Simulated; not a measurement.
## CsVBr3: orbital moments and g values

Aim: the g tensor that the resonance of CsVBr3 should show and the anisotropy of its spins, with the hyperfine coupling at the magnetic ion.

Calculated with an electronic-structure code; DFT, PBE+U, plane-wave PAW, PAW set soft_2, collinear spin, scalar-relativistic.

### 1. Set-up

It takes space group P6_3/mmc (No. 194, hexagonal). The conventional cell has a = 7.570 Å, b = 7.570 Å, c = 6.320 Å, α = 90.00°, β = 90.00°, γ = 120.00°. Nearest to Cs lie 12 Br at 3.79 to 3.89 Å. Nearest to Br lie 2 V at 2.63 Å and 4 Cs at 3.79 to 3.89 Å. Nearest to V lie 6 Br at 2.63 Å. Farther neighbours and most contacts between anions are not listed.

The structure is an entry of the Crystallography Open Database.

The 2 V moments of the cell that is run start parallel. In a paramagnet exchange averages the ions' tensors into one line, which the cell's tensor stands for; it tells nothing where the spins pair up instead.

### 2. Spin density and spin-orbit coupling

One collinear run gives the spin density, also at the nuclei; a second pass then couples the two spin channels by spin-orbit coupling for several directions of the moment, which gives orbital moments and direction energies. U = 3 eV on V is meant to offset the tendency of semilocal functionals to spread the spin.

input.yaml

```yaml
crystal:
  lattice:
    - [7.57, 0.0, 0.0]
    - [-3.785, 6.5558123066, 0.0]
    - [0.0, 0.0, 6.32]
  atoms:
    - { symbol: Cs, position: [0.6666666667, 0.3333333333, 0.25] }
    - { symbol: Cs, position: [0.3333333333, 0.6666666667, 0.75] }
    - { symbol: Br, position: [0.3199999999, 0.16, 0.75] }
    - { symbol: Br, position: [0.16, 0.84, 0.25] }
    - { symbol: Br, position: [0.84, 0.6800000001, 0.75] }
    - { symbol: Br, position: [0.6800000001, 0.84, 0.25] }
    - { symbol: Br, position: [0.84, 0.16, 0.75] }
    - { symbol: Br, position: [0.16, 0.3199999999, 0.25] }
    - { symbol: V, position: [0.0, 0.0, 0.5], spin: 3.0 }
    - { symbol: V, position: [0.0, 0.0, 0.0], spin: 3.0 }
magnetization:
  spin_polarized: true
kpoints:
  mp_grid: { grid: [3, 3, 3] }
scf:
  lower_state_search: "off"
  occupations: { method: fermi_dirac, width: 0.01 }
hamiltonian:
  xc: pbe
  hubbard: [{ species: V, l: d, u_eff: 3 }]
output:
  efg:
    contact_densities: true
    quadrupole_moments_barn: { Cs: -0.00343, Br: 0.2579, V: -0.052 }
  forces: true
  eigenstates:
    nscf_kmesh: { grid: [3, 3, 3] }
    top_band: c139
    magnetocrystalline_anisotropy:
      directions:
# [... lines on directions and stored grids left out ...]
```

Started as:

```bash
> dft run input.yaml --threads 2 --pin off --max-ram 5120MiB --backend cpu --events-out ev --progress --plain --runs-dir out
```

Numbers of over 12 decimals in the logs are rounded to 6 here.

Log:

```text
[...]
Cs: output.efg is read without spin–orbit coupling, which moves field gradients at and beside such atoms by some per cent and up to a factor of two; PAW files take it under magnetization.noncollinear and magnetization.spin_orbit
Engine: dft, x86_64-unknown-linux-gnu
Pseudopotentials: kind: paw
Pseudopotential: Cs, paw, valence charge 9, recommended cutoff 420 eV (normal), Cs.paw
Pseudopotential: Br, paw, valence charge 7, recommended cutoff 420 eV (normal), Br.paw
Pseudopotential: V, paw, valence charge 13, recommended cutoff 420 eV (normal), V.paw
Functional definition: PBE
  parameter kappa = 0.804
  parameter beta = 0.066725
  exchange = pbe_x(kappa = kappa, mu = beta*pi^2/3)
  correlation = pbe_c(beta = beta)
Crystal: 10 atoms, lattice volume = 313.646 Å³
Basis set: ecut = 420 eV, 6177 PW (Γ), exchange–correlation on 108×108×90 points (8 copies of the dense FFT grid, shifted against one another)
Bands: 56, of which v1, the nominal top of the filled ones, is band 43 counted from 1 (42 counted from 0)
Symmetry: 24 space group operations
Space group: P63/mmc (ITA 194), of the structure as read, at distance tolerance 6.8e-5 Å
Magnetic group: BNS 194.263 (UNI 1493), of the structure as read, at distance tolerance 6.8e-5 Å
k-points: 6 of 27
Non-local potential: Cs, projectors of the file, l = 0: 3, l = 1: 2, l = 2: 2, l = 3: 2
Non-local potential: Br, projectors of the file, l = 0: 2, l = 1: 2, l = 2: 2
Non-local potential: V, projectors of the file, l = 0: 3, l = 1: 2, l = 2: 3, l = 3: 1
PAW form: soft (Blöchl's): semilocal exchange-correlation on the pseudo side does not see the compensation charge
PAW one-centre angular grid: Cs, 194 points (default); XC on 64 Gauss nodes
PAW one-centre angular grid: Br, 110 points (default); XC on 64 Gauss nodes
PAW one-centre angular grid: V, 590 points (default); XC on 64 Gauss nodes
Initial density: superposition of atomic densities (chi_scale 0.1, normalization cell, long waves kept (reshape's long-wave potential 0.00 eV rms))
Starting moments: Σ|m| = 6 μB on 2 of 10 sites
Initial wavefunctions: pseudopotential atomic-orbital guess
Functional: x = pbe(κ = 0.804, μ = 0.219515), c = pbe(β = 0.066725)
SCF iter   1: F=—  HF=-33882.117761 eV  |F-HF|=—  |Δ(HF+E_count)|=         —  Δρ=7.74e-2 (↑7.74e-2 ↓2.88e-2)  dr2=6.20e1  dr2_m=1.94e0  M=6.000 μB ∫|m|=8.820 μB  β_m=0.30  ethr=3.10e-3  ⟨swp⟩=10.7  Hψ=3077  notcnv=0
preconditioner: auto → Resta (q_TF=auto, 2.199 Å⁻¹)  ε∞=4.6  [insulator: Δε(μ)=0.445 eV  Ē_g=8.931 eV  σ=0.010 eV  W_gap=1.00  n_scr=58 (ndim 8)  ℏωp=17.0 eV  f_vac=0.000  D(μ)=0.00/eV (n_scr^D=0)  ε∞_Penn≈4.6]
spin=Collinear: Resta preconditioning applied to the charge; magnetization (m = ρ↑ − ρ↓) channel mixes plain (no charge-response kernel on spin).
SCF iter   2: F=—  HF=-33874.491130 eV  |F-HF|=—  |Δ(HF+E_count)|=    7.63e0  Δρ=2.26e-2 (↑2.26e-2 ↓7.88e-3)  dr2=1.80e0  dr2_m=3.54e-1  M=6.000 μB ∫|m|=6.879 μB  β_m=0.30  ethr=3.10e-3  ⟨swp⟩=3.8  Hψ=1619  notcnv=0  defer=70
Mixer restart at iter 2: flushing history
spin-set hold released at iteration 2 (the charge has settled, or the pull on large starting moments outlasts its swing): the magnetisation degrees of freedom join the quasi-Newton model from the next iteration; the mixer history was flushed
SCF iter   3: F=—  HF=-33874.994191 eV  |F-HF|=—  |Δ(HF+E_count)|=   5.03e-1  Δρ=1.64e-2 (↑1.64e-2 ↓5.71e-3)  dr2=9.66e-1  dr2_m=1.99e-1  M=6.000 μB ∫|m|=6.767 μB  β_m=0.65  ethr=2.10e-3  ⟨swp⟩=3.0  Hψ=896  notcnv=0  defer=59
SCF iter   4: F=—  HF=-33875.868177 eV  |F-HF|=—  |Δ(HF+E_count)|=   8.74e-1  Δρ=3.77e-3 (↑3.77e-3 ↓1.30e-3)  dr2=1.07e-1  dr2_m=1.05e-2  M=6.000 μB ∫|m|=6.396 μB  β_m=0.72  ethr=1.12e-3  ⟨swp⟩=4.1  Hψ=1486  notcnv=0  defer=60
SCF iter   5: F=—  HF=-33875.866987 eV  |F-HF|=—  |Δ(HF+E_count)|=   1.19e-3  Δρ=1.82e-3 (↑1.82e-3 ↓1.08e-3)  dr2=2.57e-2  dr2_m=9.54e-4  M=6.000 μB ∫|m|=6.356 μB  β_m=0.67  ethr=1.24e-4  ⟨swp⟩=3.6  Hψ=1458  notcnv=0  defer=74
SCF iter   6: F=—  HF=-33875.864577 eV  |F-HF|=—  |Δ(HF+E_count)|=   2.41e-3  Δρ=4.28e-4 (↑4.28e-4 ↓4.12e-4)  dr2=3.52e-3  dr2_m=1.03e-4  M=6.000 μB ∫|m|=6.333 μB  β_m=0.84  ethr=2.99e-5  ⟨swp⟩=3.3  Hψ=1258  notcnv=0  defer=74
SCF iter   7: F=—  HF=-33875.865756 eV  |F-HF|=—  |Δ(HF+E_count)|=   1.18e-3  Δρ=1.67e-4 (↑1.67e-4 ↓8.53e-5)  dr2=2.91e-4  dr2_m=9.77e-6  M=6.000 μB ∫|m|=6.317 μB  β_m=0.92  ethr=4.09e-6  ⟨swp⟩=2.8  Hψ=1092  notcnv=0  defer=74
SCF iter   8: F=—  HF=-33875.865862 eV  |F-HF|=—  |Δ(HF+E_count)|=   1.06e-4  Δρ=3.31e-5 (↑3.31e-5 ↓2.49e-5)  dr2=9.07e-6  dr2_m=4.43e-7  M=6.000 μB ∫|m|=6.316 μB  β_m=0.96  ethr=3.39e-7  ⟨swp⟩=2.1  Hψ=1006  notcnv=0  defer=74
SCF iter   9: F=—  HF=-33875.865787 eV  |F-HF|=—  |Δ(HF+E_count)|=   7.46e-5  Δρ=4.42e-6 (↑4.42e-6 ↓4.19e-6)  dr2=2.65e-7  dr2_m=1.93e-8  M=6.000 μB ∫|m|=6.317 μB  β_m=0.98  ethr=1.05e-8  ⟨swp⟩=2.1  Hψ=1064  notcnv=0  defer=74
iter 10 met the thresholds in force, and the SCF goes on: an eigenvalue changes by 0.75 meV, over its tolerance of 0.50 meV (output.eigenvalues, Limitations)
SCF iter  10: F=-33875.865788 eV  HF=-33875.865788 eV  |F-HF|=6.33e-9  |Δ(HF+E_count)|=   3.85e-7  Δρ=2.61e-6 (↑2.61e-6 ↓1.35e-6)  dr2=5.11e-8  dr2_m=2.52e-9  M=6.000 μB ∫|m|=6.317 μB  β_m=0.99  ethr=1.16e-10  ⟨swp⟩=19.1  Hψ=5453  notcnv=0
iter 11 met the thresholds in force, and the SCF goes on: an eigenvalue changes by 0.13 meV, over its tolerance of 0.06 meV (output.eigenvalues, Limitations)
SCF iter  11: F=-33875.865788 eV  HF=-33875.865788 eV  |F-HF|=5.75e-10  |Δ(HF+E_count)|=   2.21e-8  Δρ=7.16e-7 (↑7.16e-7 ↓2.47e-7)  dr2=2.85e-9  dr2_m=2.56e-10  M=6.000 μB ∫|m|=6.317 μB  β_m=1.00  ethr=5.94e-11  ⟨swp⟩=6.0  Hψ=3912  notcnv=0
Mixer restart at iter 11: flushing history
SCF iter  12: F=-33875.865788 eV  HF=-33875.865788 eV  |F-HF|=1.39e-8  |Δ(HF+E_count)|=   4.45e-9  Δρ=1.29e-6 (↑1.29e-6 ↓5.14e-7)  dr2=1.45e-8  dr2_m=5.20e-10  M=6.000 μB ∫|m|=6.317 μB  ethr=3.31e-12  ⟨swp⟩=5.2  Hψ=3565  notcnv=0
SCF 1 converged in 12 iterations: F = -33875.865788 eV  dr2 = 1.45e-8
  greatest PAW one-centre occupation: 1.000 electrons in one spin orbital (limit 2), on the V atom at site 9 (counted from 0), in its partial waves of l = 1
NSCF: frozen V_eff on 6 k-points
Magnetocrystalline anisotropy: 0 of 6 k-points coupled
Magnetocrystalline anisotropy: 6 of 6 k-points coupled
SCF converged after 12 iterations
an eigenvalue changed by more than its tolerance at an iteration that met the thresholds in force, so the SCF went on 2 times, its first undamped step at iteration 11: the last check found none over its tolerance
Magnetization: 6.0000 μB (46.0000 up, 40.0000 down)
Absolute magnetization: 6.3109 μB (∫|ρ↑−ρ↓|, with the PAW one-centre terms)
Spin contamination: 0.0312 ħ² per cell (⟨S²⟩ above its minimum at these occupations)
Per-site moments (μB) at R_I (Å): [(0.00126529, 1.561729), (0.00126529, 1.561729), (-0.00887754, 1.083346), (-0.00887754, 1.083346), (-0.00887754, 1.083346), (-0.00887754, 1.083346), (-0.00887754, 1.083346), (-0.00887754, 1.083346), (2.565871, 1.083346), (2.565871, 1.083346)]
Free energy (F): -33875.865788 eV
Harris-Foulkes:  -33875.865788 eV  (|F-HF|=1.39e-8)
Internal energy: -33875.865788 eV  (E = F + TS)
E sigma→0 (E₀):  -33875.865788 eV
Fermi energy:    6.437037 eV
[...]
--- Forces (eV/Å), atoms counted from 1 ---
  atom   1  Cs    -0.00000000     0.00000000     0.00000000
  atom   2  Cs    -0.00000000    -0.00000000     0.00000000
  atom   3  Br     0.30336319     0.17514682     0.00000000
  atom   4  Br     0.30336319    -0.17514682     0.00000000
  atom   5  Br     0.00000000    -0.35029364     0.00000000
  atom   6  Br    -0.30336319    -0.17514682     0.00000000
  atom   7  Br    -0.30336319     0.17514682     0.00000000
  atom   8  Br     0.00000000     0.35029364     0.00000000
  atom   9  V     -0.00000000     0.00000000     0.00000000
  atom  10  V     -0.00000000    -0.00000000     0.00000000
  max |Σ_I F_I| component: 5.55e-17 eV/Å
--- PAW observables at the nuclei: V_zz in 10²¹ V/m², potentials from the cell's mean, atoms counted from 1 ---
  atom   1  Cs V_zz =    +2.905748   η = 0.0000   by run symmetry: allowed   C_q = -0.2410 MHz
            electrostatic potential = -9373.907864 V   contact ρ = 1900601.168966 e/Å³   contact ρ_s (e/Å³): all electrons +0.080809, valence +0.079595
  atom   2  Cs V_zz =    +2.905748   η = 0.0000   by run symmetry: allowed   C_q = -0.2410 MHz
            electrostatic potential = -9373.907864 V   contact ρ = 1900601.168966 e/Å³   contact ρ_s (e/Å³): all electrons +0.080809, valence +0.079595
[...]
atom   5  Br V_zz =   -13.302823   η = 0.5667   by run symmetry: allowed   C_q = -82.9563 MHz
            electrostatic potential = -4907.456408 V   contact ρ = 293238.227295 e/Å³   contact ρ_s (e/Å³): all electrons +0.013861, valence +0.033604
[...]
atom   8  Br V_zz =   -13.302823   η = 0.5667   by run symmetry: allowed   C_q = -82.9563 MHz
            electrostatic potential = -4907.456408 V   contact ρ = 293238.227295 e/Å³   contact ρ_s (e/Å³): all electrons +0.013861, valence +0.033604
  atom   9  V  V_zz =    -0.606075   η = 0.0000   by run symmetry: allowed   C_q = +0.7621 MHz
            electrostatic potential = -2688.389389 V   contact ρ = 65990.333003 e/Å³   contact ρ_s (e/Å³): all electrons -2.083245, valence +2.146951
  atom  10  V  V_zz =    -0.606075   η = 0.0000   by run symmetry: allowed   C_q = +0.7621 MHz
            electrostatic potential = -2688.389389 V   contact ρ = 65990.333003 e/Å³   contact ρ_s (e/Å³): all electrons -2.083245, valence +2.146951
--- Band table (eV; the first three rows and the last of 12) ---
[...]
Occupation matrices written to <dir>
```

Wall time 2.5 min (2 threads of Intel Xeon Platinum 8488C (Sapphire Rapids), shared host); peak memory 1.2 GiB.

The cell carries 6.00 μB, S = 3/2 on each ion. V (atom 9) has 6 Br at 2.63 Å round it and 2.57 μB in its sphere.

Energies and orbital moments by direction:

| direction | energy (meV) | orbital moment (μB) | on atom 9 (μB) |
| --- | --- | --- | --- |
| [1 0 0] | 0.0000 | -0.0272 | -0.0114 |
| [0 1 0] | 0.0000 | -0.0272 | -0.0114 |
| [0 0 1] | -0.0915 | -0.0343 | -0.0156 |
| [1 1 0] | 0.0000 | -0.0272 | -0.0114 |
| [1 0 1] | -0.0458 | -0.0308 | -0.0135 |
| [0 1 1] | -0.0458 | -0.0308 | -0.0135 |
| [1 1 1] | -0.0305 | -0.0296 | -0.0128 |

With g(n) = 2.0023 + L(n)/S, L and S summed over the cell's ions (S = 3), fitted to a symmetric tensor and averaged over the point group, the principal values are:

| g | axis x | axis y | axis z |
| --- | --- | --- | --- |
| 1.9909 | 0.00 | 0.00 | 1.00 |
| 1.9932 | 0.00 | 1.00 | 0.00 |
| 1.9933 | 1.00 | 0.00 | 0.00 |

The direction energies per ion, fitted to a tensor and divided by S(S − 1/2), give D = -0.246 cm⁻¹ (-7.38 GHz).

Contact couplings, A_iso = (4μ₀/3h) μB g_N μN ρ_s(0)/2S, with the ion's S:

| atom | nucleus | atoms with this value | A_iso (MHz) |
| --- | --- | --- | --- |
| 9 | ⁵¹V | 2 | -121.0 |
| 1 | ¹³³Cs | 2 | 2.4 |
| 3 | ⁸¹Br | 6 | 0.8 |

The ion's own value rests on core polarisation and comes out too small in this program at this level.

### 3. Cost against result

No level is known beforehand to be right for these quantities, so the functional, U and numerical settings are varied. All functionals run on PAW datasets made for PBE. Left out: LDA, where the moment isn't a whole number.

Times are on 2 threads of Intel Xeon Platinum 8488C (Sapphire Rapids), shared host.

| run | mesh | time | moment (μB) | g₁ | g₂ | g₃ | D (MHz) | A_iso ⁵¹V (MHz) | A_iso ¹³³Cs (MHz) |
| --- | --- | --- | --- | --- | --- | --- | --- | --- | --- |
| PBE+U V 3 eV | 3×3×3 | 2.5 min | 3.00 | 1.9909 | 1.9932 | 1.9933 | -7376 | -121.0 | 2.4 |
| PBE | 3×3×3 | 2.5 min | 3.00 | 1.9960 | 1.9989 | 1.9989 | -17573 | -120.2 | 3.7 |
| r2SCAN | 3×3×3 | 84 s | 3.00 | 1.9970 | 1.9985 | 1.9985 | -6182 | -109.1 | 2.6 |
| PBE+U V 3 eV, coarser mesh | 2×2×2 | 2.3 min | 3.00 | 1.9910 | 1.9932 | 1.9932 | -7109 | -121.0 | 2.3 |

### 4. What goes wrong with a bad setting

One setting is now spoilt on purpose, to see whether the program objects and how far the results move.

input.yaml: that of step 2 with these lines changed.

```diff
@@ -37 +37,3 @@
 # [... lines on directions and stored grids left out ...]
+basis:
+  ecutwfc: 200
```

Log:

```text
Warning: basis.ecutwfc = 200 eV is below the records' recommended 420 eV, and the density's cutoff is lower with it unless basis.ecutrho_ratio is high enough to keep the records' density cutoff: compare with a run at a higher cutoff
[...]
Crystal: 10 atoms, lattice volume = 313.646 Å³
Basis set: ecut = 200 eV, 2013 PW (Γ), exchange–correlation on 72×72×60 points (8 copies of the dense FFT grid, shifted against one another)
Bands: 56, of which v1, the nominal top of the filled ones, is band 43 counted from 1 (42 counted from 0)
[... 1 set-up line as in the run before ...]
[...]
k-points: 6 of 27
[...]
Starting moments: Σ|m| = 6 μB on 2 of 10 sites
[...]
atom   2  Cs    -0.00000000    -0.00000000     0.00000000
  atom   3  Br     0.28174454     0.16266529     0.00000000
  atom   4  Br     0.28174454    -0.16266529     0.00000000
  atom   5  Br     0.00000000    -0.32533057     0.00000000
  atom   6  Br    -0.28174454    -0.16266529     0.00000000
  atom   7  Br    -0.28174454     0.16266529     0.00000000
  atom   8  Br     0.00000000     0.32533057     0.00000000
  atom   9  V     -0.00000000     0.00000000     0.00000000
  atom  10  V     -0.00000000    -0.00000000     0.00000000
  max |Σ_I F_I| component: 1.11e-16 eV/Å
[...]
atom   2  Cs V_zz =    +2.805164   η = 0.0000   by run symmetry: allowed   C_q = -0.2327 MHz
[...]
atom   9  V  V_zz =    -0.293920   η = 0.0000   by run symmetry: allowed   C_q = +0.3696 MHz
[...]
atom  10  V  V_zz =    -0.293920   η = 0.0000   by run symmetry: allowed   C_q = +0.3696 MHz
[...]
--- Band table (eV; the first three rows and the last of 12) ---
[...]
Occupation matrices written to <dir>
[key lines of the parts left out:]
SCF converged after 12 iterations
Magnetization: 6.0000 μB (46.0000 up, 40.0000 down)
Free energy (F): -33856.176733 eV
Fermi energy:    6.143311 eV
```

The job ended after 1.9 min (2 threads; peak memory 0.67 GiB; 3.4 min of CPU time).

The run ends with a warning (cutoff below recommended, gradients without spin orbit), and it is unsound (the cutoff lies far under what the files want): g averages 2.0006 against 1.9925 and A_iso on V (atom 9) is -131.4 MHz against -121.0. The fix: keep the cutoff that the datasets recommend.

### 5. Outcome

```json
{
 "spin": "S = 3/2 on V (as for V²⁺ d³), 6 Br at 2.63 Å",
 "g": "⊥ 1.9933, ∥ 1.9909",
 "D": "-0.246 cm⁻¹ (-7.38 GHz)",
 "A_iso on V, atom 9": "-121.0 MHz (⁵¹V)",
 "A_iso on Cs, atom 1": "2.4 MHz (¹³³Cs), unsettled: 2.3 to 3.7 over the runs",
 "A_iso on Br, atom 3": "0.8 MHz (⁸¹Br), unsettled: 0.8 to 7.5 over the runs"
}
```

As a paramagnet of local spins, CsVBr3 has S = 3/2 on each ion and g = ⊥ 1.9933, ∥ 1.9909, with D = -0.246 cm⁻¹ (-7.38 GHz) (PBE+U V 3 eV); the run puts the contact coupling on V at -121 MHz. The shift is negative: in a shell less than half full the orbital moment opposes the spin. D < 0: the spin prefers the main axis. The mean g shift is -0.004 at U = 0 eV and -0.010 at U = 3 eV. The run with coarser mesh moves g by 0.0001. Over the levels the principal g values move by up to 0.0061. Over the levels whose D holds up it spans -0.586 cm⁻¹ (-17.6 GHz) to -0.206 cm⁻¹ (-6.18 GHz). Orbital moments are counted in the atomic spheres alone. The contact coupling of a d ion comes from core polarisation, which the runs underestimate, at times by more than half, by the functional and perhaps by the program's treatment of the core; the orbital part of the hyperfine coupling isn't included. Contact couplings are scalar-relativistic, without spin-orbit terms, which matters on the heavy nuclei. The parallel pattern is a device, not a claim about the crystal's order. In it the couplings also hold the fields sent by neighbouring ions, which cancel in part in other patterns, so they aren't those of a dilute ion. In a concentrated magnet the direction energies also hold anisotropic exchange, and the dipolar anisotropy, which can be as large as this, is left out, so the crystal's easy axis can differ.

[Logs are printed without paths, hosts, clocks, repeated set-up lines and the standing remarks that a program may print on its own settings, such as how far it seeks lower states.]

[Hosts, paths, dates, database ids (printed as entryN), source tags and the programs' standing remarks are cut or masked in the printed files.]

[A later check with an all-electron program, on Mn²⁺ in one crystal, gave about the same coupling, so for Mn the shortfall against experiment is probably not the program's treatment of the core; other ions were not checked so.]
